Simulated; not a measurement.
# ZrBr (model structure) sheet: optical absorption, part 2 of 2

Aim: how much light one layer of ZrBr (model structure) absorbs, and at which energies. The structure is a model built here, which may or may not match a known phase.

DFT, PBE, plane-wave PAW, default files, scalar-relativistic, independent-particle optical response without local fields.

So far: The starting structure; Relaxation.

### Step 3. Ground state and bands

The self-consistent density comes first; it also tells whether there is a gap, which decides the occupations and the need for a Drude term.

This step: DFT, PBE, plane-wave PAW, default files, scalar-relativistic, ground state.

The cell differs from the one that the last finished run ended in (c 38.384 → 21.130 Å).

File input.yaml:

```yaml
crystal:
  lattice:
    - [3.5343479109, 0.0, 0.0]
    - [1.7671739554, 3.0608350766, 0.0]
    - [0.0, 0.0, 21.13]
  atoms:
    - { symbol: Zr, position: [0.3333333333, 0.3333333333, 0.5554648282] }
    - { symbol: Zr, position: [0.6666666667, 0.6666666667, 0.4445351718] }
    - { symbol: Br, position: [0.0, 0.0, 0.3550269896] }
    - { symbol: Br, position: [0.0, 0.0, 0.6449730104] }
kpoints:
  mp_grid: { grid: [9, 9, 1] }
  band_path:
    path:
      - [0.0, 0.0, 0.0]
      - [0.0, -0.5, 0.0]
      - [0.33333333, -0.33333333, 0.0]
      - [0.0, 0.0, 0.0]
    npoints: 20
scf:
  occupations: { method: fermi_dirac, width: 0.05 }
  n_extra_bands: 8
hamiltonian:
  xc: pbe
  pseudopotentials: { kind: paw }
output:
  forces: true
  stress: true
  populations: true
  write_bands: true
  write_density: true
  write_potential: true
  elf: true
  volumetric_format: npy
```

Run with:

```console
dft run input.yaml --threads 4 --pin off --max-ram 8192MiB --backend cpu --events-out ev --progress --plain --runs-dir out
```

Numbers of over 12 decimals in the logs are rounded to 6 here.

Output:

```text
[...]
Crystal: 4 atoms, lattice volume = 228.586 Å³
Basis set: ecut = 420 eV, 4445 PW (Γ), exchange–correlation on 48×48×288 points (8 copies of the dense FFT grid, shifted against one another)
Bands: 27, of which v1, the nominal top of the filled ones, is band 19 counted from 1 (18 counted from 0)
Symmetry: 12 space group operations
[...]
k-points: 12 of 81
[...]
SCF iter   1: F=—  HF=-13938.090970 eV  |F-HF|=—  |Δ(HF+E_count)|=         —  Δρ=2.25e-3  dr2=3.14e-2  ethr=1.77e-3  ⟨swp⟩=7.3  Hψ=1767  notcnv=0  defer=1
[...]
SCF iter   7: F=-13938.095826 eV  HF=-13938.095826 eV  |F-HF|=6.70e-8  |Δ(HF+E_count)|=   7.47e-8  Δρ=2.99e-6  dr2=1.09e-8  ethr=2.63e-10  ⟨swp⟩=15.2  Hψ=2675  notcnv=0
SCF 1 converged in 7 iterations: F = -13938.095826 eV  dr2 = 1.09e-8
[...]
NSCF: frozen V_eff on 61 k-points
WARN: The input density's exchange-correlation potential varies sharply where the density is thin. Do not read a vacuum level from v_tot or v_xc, or from such a field of the output density. On a cell that repeats whose density bears no net charge and no dipole along the vacuum's axis use v_es (v_loc + v_h of the components); under efield.dipole_correction with no amplitude use v_es + v_field, which holds any external [...]
SCF converged after 7 iterations
Free energy (F): -13938.095826 eV
[...]
Internal energy: -13938.090437 eV  (E = F + TS)
E sigma→0 (E₀):  -13938.093132 eV
Entropy (-TS):   -0.005389 eV (-1.347 meV/atom)
Fermi energy:    2.525932 eV
[...]
--- Forces (eV/Å), atoms counted from 1 ---
  atom   1  Zr     0.00000000     0.00000000    -0.00113111
  atom   2  Zr     0.00000000    -0.00000000     0.00113111
  atom   3  Br    -0.00000000    -0.00000000    -0.00132269
  atom   4  Br    -0.00000000     0.00000000     0.00132269
  max |Σ_I F_I| component: 2.66e-17 eV/Å
--- Stress (GPa, compression-positive) ---
       -0.000084       0.000000       0.000000
        0.000000      -0.000084       0.000000
        0.000000       0.000000       0.003776
  P = ⅓ Tr σ = 0.0012 GPa (0.012 kbar)
--- Band table (eV; the first three rows and the last of 12) ---
  k-point 0: bands = [... 15 lower, -1.0158, 0.0796, 0.7147, 2.6465, 2.6465, 3.1907, 3.2151, 3.2151, ... 4 higher]
  k-point 1: bands = [... 15 lower, -1.1014, 0.2352, 0.7725, 2.3130, 2.6888, 3.1701, 3.3209, 3.3820, ... 4 higher]
  k-point 2: bands = [... 15 lower, -1.3263, 0.3721, 0.8563, 1.7823, 2.9078, 3.0499, 3.5679, 3.8294, ... 4 higher]
  k-point 11: bands = [... 15 lower, -2.5929, 0.7011, 1.3896, 1.3896, 3.5655, 3.5655, 4.4307, 4.6652, ... 4 higher]
--- Löwdin populations: 4 sites ---
  site symbol       q [e]
     0     Zr     11.7387
     1     Zr     11.7387
     2     Br      7.1223
     3     Br      7.1223
  spilling = 0.007317 (of n_electrons = 38.000000)
```

The job ended after 2.5 s (4 threads of Intel Xeon Platinum 8559C (Emerald Rapids), shared host; peak memory 0.63 GiB).

This step gave:

- free energy: -13938.0958 eV
- Fermi energy: 2.526 eV
- electrons: 38
- symmetry operations: 12
- gap on the path: 0 eV

There are states at the Fermi level within the smearing, so the occupations stay smeared and the carriers get a Drude term.

The electronic bands at the labelled points (eV, zero at the Fermi level; # counts the bands kept):

```
  point     #6     #7     #8     #9   #10   #11   #12   #13
      Γ  -3.54  -2.45  -1.81   0.12  0.12  0.67  0.69  0.69
halfway  -3.92  -2.13  -1.66  -0.85  0.45  0.47  1.17  1.46
      M  -4.26  -2.20  -1.24  -1.23  0.08  0.76  2.99  3.02
halfway  -4.95  -1.99  -1.24  -1.15  0.65  0.73  2.21  2.28
      K  -5.12  -1.82  -1.14  -1.14  1.04  1.04  1.91  2.14
halfway  -4.28  -2.02  -1.57  -1.03  0.60  0.89  0.98  1.12
      Γ  -3.54  -2.45  -1.81   0.12  0.12  0.67  0.69  0.69
```

ELF in the ca plane at fractional y = 0.000, with atoms of Br within 0.2 Å of it. It is the smooth field of the valence electrons, not physical close to the nuclei.

Ten even steps from '0' (0.00) to '9' (0.89), each cell a mean:
```
00000000000001369961178522466532278512898521
00000000000000258998897311356421158989997410
00000000000000025788873111234211115888864100
00000000000000000123321122222223201233210000
00000000000000000001110133212123200111000000
00000000000000012466652112223222113566532000
00000000000000147899996211245321137999986310
00000000000001368985588412366531269846998520
00000000000001479950068522467632378300898631
```
Atoms in or near the plane, at fractional coordinates: Br at (0.36, 0.00), Br at (0.64, 0.00).

Electrostatic potential energy in the ca plane at fractional y = 0.000, with atoms of Br within 0.2 Å of it. With pseudopotentials it is smooth inside the atoms' cores, unlike the true potential.

Ten even steps from '0' (-67 eV) to '9' (6 eV), each cell a mean:
```
99999999999999999710028999999999996100389999
99999999999999999863478999999999998534799999
99999999999999999998899888999988899988999999
99999999999999999999999888899888889999999999
99999999999999999999999877899887889999999999
99999999999999999999999888899988889999999999
99999999999999999987789999999999999877899999
99999999999999999830148999999999997301589999
99999999999999999600017999999999995000289999
```
Atoms in or near the plane, at fractional coordinates: Br at (0.36, 0.00), Br at (0.64, 0.00).

### Step 4. Spectrum

The spectrum is a sum over vertical transitions between filled and empty bands at the fixed density, so many empty bands are needed.

This step: DFT, PBE, plane-wave PAW, default files, scalar-relativistic, independent-particle optical response without local fields.

input.yaml, the sections that differ from step 3:

```yaml
kpoints:
  mp_grid: { grid: [11, 11, 1] }
scf:
  occupations: { method: fermi_dirac, width: 0.05 }
output:
  optics:
    e_range: [0, 15]
    de: 0.05
    sigma: 0.1
    drude_damping: 0.05
    nscf_kmesh: { grid: [21, 21, 1] }
    bands: { spectra_wanted_up_to: 15 }
# crystal, hamiltonian: as in step 3
```

Output:

```text
[...]
Crystal: 4 atoms, lattice volume = 228.586 Å³
Basis set: ecut = 420 eV, 4445 PW (Γ)
Bands: 23, of which v1, the nominal top of the filled ones, is band 19 counted from 1 (18 counted from 0)
Symmetry: 12 space group operations
[...]
k-points: 16 of 121
[...]
SCF iter   1: F=—  HF=-13938.090151 eV  |F-HF|=—  |Δ(HF+E_count)|=         —  Δρ=2.25e-3  dr2=3.05e-2  ethr=1.77e-3  ⟨swp⟩=7.0  Hψ=1970  notcnv=0
[...]
SCF iter  10: F=-13938.094943 eV  HF=-13938.094943 eV  |F-HF|=1.27e-11  |Δ(HF+E_count)|=  2.55e-11  Δρ=1.47e-8  dr2=3.66e-13  ethr=1.00e-12  ⟨swp⟩=3.2  Hψ=881  notcnv=0
SCF 1 converged in 10 iterations: F = -13938.094943 eV  dr2 = 3.66e-13
[...]
WARN: output.optics: on 4 of the rows wanted, those up to 15.000 eV, the energy-loss function is not bounded in the bands left out, and is left empty along some axis. In full: what the bands over the 88 summed would add to eps1, eps2 and the energy-loss function is held between a lower and an upper bound (6 Lanczos steps). eps1, eps2 and their loss function (loss_summed_bands) are given on every row as the summed ban [...]
SCF converged after 10 iterations
Free energy (F): -13938.094943 eV
[...]
Internal energy: -13938.089022 eV  (E = F + TS)
E sigma→0 (E₀):  -13938.091983 eV
Entropy (-TS):   -0.005921 eV (-1.480 meV/atom)
Fermi energy:    2.528438 eV
[...]
--- Band table (eV; the first three rows and the last of 16) ---
  k-point 0: bands = [... 15 lower, -1.0156, 0.0802, 0.7152, 2.6473, 2.6473, 3.1911, 3.2159, 3.2159]
  k-point 1: bands = [... 15 lower, -1.0732, 0.2011, 0.7569, 2.4074, 2.6711, 3.1814, 3.2927, 3.3303]
  k-point 2: bands = [... 15 lower, -1.2344, 0.3321, 0.8304, 1.9657, 2.8102, 3.1160, 3.4353, 3.6354]
  k-point 15: bands = [... 15 lower, -2.6077, 0.6853, 1.3504, 1.4044, 3.4166, 3.6208, 4.3627, 4.6580]
```

Elapsed: 44 s, on 4 threads; peak memory 2.2 GiB; 2.8 min of CPU time.

This step gave:

```
strongest absorbance peak                           : 2.709 eV
peak absorbance                                     : 26.14 %
bands summed                                        : 88
spectra valid up to                                 : 21.86 eV
program's estimate of the k-sum error in Im epsilon : 0.05 %
electrons in the f-sum                              : 33.11
```

The absorbance of the free sheet, E ∥ x or y has structure finer than the step of the table below, so its rows give means over 0.25 eV, whole bins alone (the curve runs from 0.3 to 15 eV). Peaks (eV: height): 2.700: 26.1, 4.400: 20.2, 5.150: 16.2, 6.000: 15.6, 8.900: 17.3, 10.300: 17.3, 11.550: 15.6.

Absorbance of the free sheet, E ∥ x or y against photon energy; means over each step:

photon energy (eV), absorbance of the free sheet, E ∥ x or y (%) and a bar from the least value:
```
     0.50        3.5 
     0.75        3.7 
     1.00        3.6 
     1.25        4.2 #
     1.50        5.2 ###
     1.75        5.5 ###
     2.00        6.7 #####
     2.25       10.1 ###########
     2.50       14.0 #################
     2.75       22.1 ##############################
     3.00       10.5 ###########
     3.25        6.5 #####
     3.50        5.8 ####
     3.75        7.2 ######
     4.00        7.3 ######
     4.25       12.8 ###############
     4.50       18.7 ########################
     4.75       14.5 ##################
     5.00       14.2 #################
     5.25       14.7 ##################
     5.50       11.5 #############
     5.75       10.7 ############
     6.00       14.5 ##################
     6.25       11.9 ##############
     6.50       12.4 ##############
     6.75       12.8 ###############
     7.00       11.2 ############
     7.25        8.3 ########
     7.50        9.2 #########
     7.75       10.9 ############
     8.00       11.2 ############
     8.25       10.4 ###########
     8.50       11.0 ############
     8.75       14.9 ##################
     9.00       15.8 ####################
     9.25       14.0 #################
     9.50       14.6 ##################
     9.75       14.7 ##################
    10.00       13.9 #################
    10.25       16.3 #####################
    10.50       16.5 #####################
    10.75       15.6 ###################
    11.00       13.7 ################
    11.25       12.7 ###############
    11.50       15.0 ##################
    11.75       13.8 #################
    12.00       13.0 ###############
    12.25       13.0 ###############
    12.50       11.5 #############
    12.75       13.9 #################
    13.00       14.0 #################
    13.25       14.1 #################
    13.50       12.6 ###############
    13.75       11.0 ############
    14.00        9.8 ##########
    14.25        8.4 ########
    14.50        7.3 ######
    14.75        6.6 #####
```

The Im polarisability per area, E ∥ x or y has structure finer than the step of the table below, so its rows give means over 0.5 eV, whole bins alone (the curve runs from 0.3 to 15 eV). Peaks (eV: height): 2.70: 21.2, 4.40: 9.18.

Table of Im polarisability per area, E ∥ x or y by photon energy; means over each step:

photon energy (eV), Im polarisability per area, E ∥ x or y (Å) and a bar:
```
      1.0        6.2 ##############
      1.5        5.6 #############
      2.0        6.0 ##############
      2.5       12.1 ##############################
      3.0        7.6 ##################
      3.5        3.0 ######
      4.0        3.4 #######
      4.5        7.4 #################
      5.0        5.3 ############
      5.5        3.8 ########
      6.0        4.0 ########
      6.5        3.4 #######
      7.0        2.8 #####
      7.5        2.1 ###
      8.0        2.4 ####
      8.5        2.4 ####
      9.0        3.2 ######
      9.5        2.8 #####
     10.0        2.7 #####
     10.5        3.0 ######
     11.0        2.3 ####
     11.5        2.3 ####
     12.0        2.0 ###
     12.5        1.8 ##
     13.0        2.0 ###
     13.5        1.7 ##
     14.0        1.2 #
     14.5        0.9
```

The Re polarisability per area, E ∥ x or y by photon energy:

```
photon energy (eV)  Re polarisability per area, E ∥ x or y (Å)
               0.5                                        6.91
               1.0                                        5.93
               1.5                                        6.65
               2.0                                        7.97
               2.5                                        8.79
               3.0                                       -5.07
               3.5                                       0.804
               4.0                                        2.95
               4.5                                       0.637
               5.0                                       0.679
               5.5                                       -1.29
               6.0                                      -0.304
               6.5                                      -0.380
               7.0                                       -1.16
               7.5                                       0.190
               8.0                                      -0.145
               8.5                                       0.614
               9.0                                      -0.544
               9.5                                      -0.374
              10.0                                      -0.610
              10.5                                      -0.945
              11.0                                       -1.48
              11.5                                      -0.837
              12.0                                       -1.05
              12.5                                       -1.04
              13.0                                       -1.02
              13.5                                       -1.65
              14.0                                       -1.64
              14.5                                       -1.52
              15.0                                       -1.24
```

### Step 5. Results

```
gap on the path           : 0 eV
strongest absorbance peak : 2.71 eV
peak absorbance           : 26.1 %
```

At this level (PBE, independent particles) the ZrBr sheet is metallic or nearly so and absorbs 10.4 % of green light at normal incidence. In the base run the highest peak of the absorbance, the carriers’ rise at the lowest energies apart, is 26.1 % of normally incident light, at 2.71 eV (E ∥ x, up to 15 eV). The carriers' damping of 0.05 eV is typed, not computed; it shapes the response at the lowest energies. The run has no spin polarisation; magnetic order or correlation, untested here, could change the spectrum. In the base run the cell is 21.1 Å high, and the in-plane polarisability is (ε − 1) times that height over 4π; a run in another cell uses its own height. Bands touch or overlap by little at this level, so the carriers are few and their weight hangs on smearing, mesh and functional. The Fermi-Dirac width of 0.05 eV acts as an electron temperature of 580 K in the carriers' term.

[Logs are printed without paths, hosts, clocks, repeated set-up lines and the standing remarks that a program may print on its own settings, such as how far it seeks lower states.]

[Hosts, paths, dates, database ids (printed as entryN), source tags and the programs' standing remarks are cut or masked in the printed files.]
